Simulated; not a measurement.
```json
{"subject": "Lattice dynamics of Au (Fm-3m, 1 atom in the cell)", "lattice_ang": [[0.0, 2.0791, 2.0791], [2.0791, 0.0, 2.0791], [2.0791, 2.0791, 0.0]], "atoms": [["Au", 0.0, 0.0, 0.0]], "method": "DFT PBE, scalar-relativistic, plane waves, PAW", "program": "unnamed code", "settings_of_one_run": "cutoff 420 eV, 20×20×20 k-mesh, 4×4×4 q-mesh, Methfessel-Paxton occupations, smearing width 0.2 eV", "cost": "5 runs, 3.7 min in all on 4 threads of Arm Neoverse V1, shared host (the runs of this entry)", "notes": "The database entry behind the starting cell differs from later determinations by our own check (0.1 to 0.3 % short, probably kX units). With no gap, or one that is small against the smearing, the frequencies hang on the k mesh and the smearing, most of all near Kohn anomalies. Spin-orbit coupling is left out, which can matter for the heavy elements here. These are harmonic frequencies at zero temperature: anharmonic shifts, linewidths and thermal expansion are left out.", "results": {"space_group_after_relaxation_within_0p01_a": "Fm-3m", "volume_per_atom": "18.0 Å³", "electronic_character": "no gap on this mesh", "lowest_mode_on_the_q_mesh_acoustic_modes_at_gamma_apart": "33.7 cm⁻¹", "highest_frequency_on_the_path_or_at_a_solved_wavevector": "137 cm⁻¹", "zero_point_energy_per_atom": "14.8 meV", "heat_capacity_at_300_k": "24.6 J/(mol atoms K)", "vibrational_entropy_at_300_k": "51.2 J/(mol atoms K)", "debye_temperature_second_moment": "158 K", "imaginary_modes_on_the_4x4x4_q_mesh": "none"}}
```

[Logs are printed without paths, hosts, clocks, repeated set-up lines and the standing remarks that a program may print on its own settings, such as how far it seeks lower states.]

[Hosts, paths, dates, database ids (printed as entryN), source tags and the programs' standing remarks are cut or masked in the printed files.]
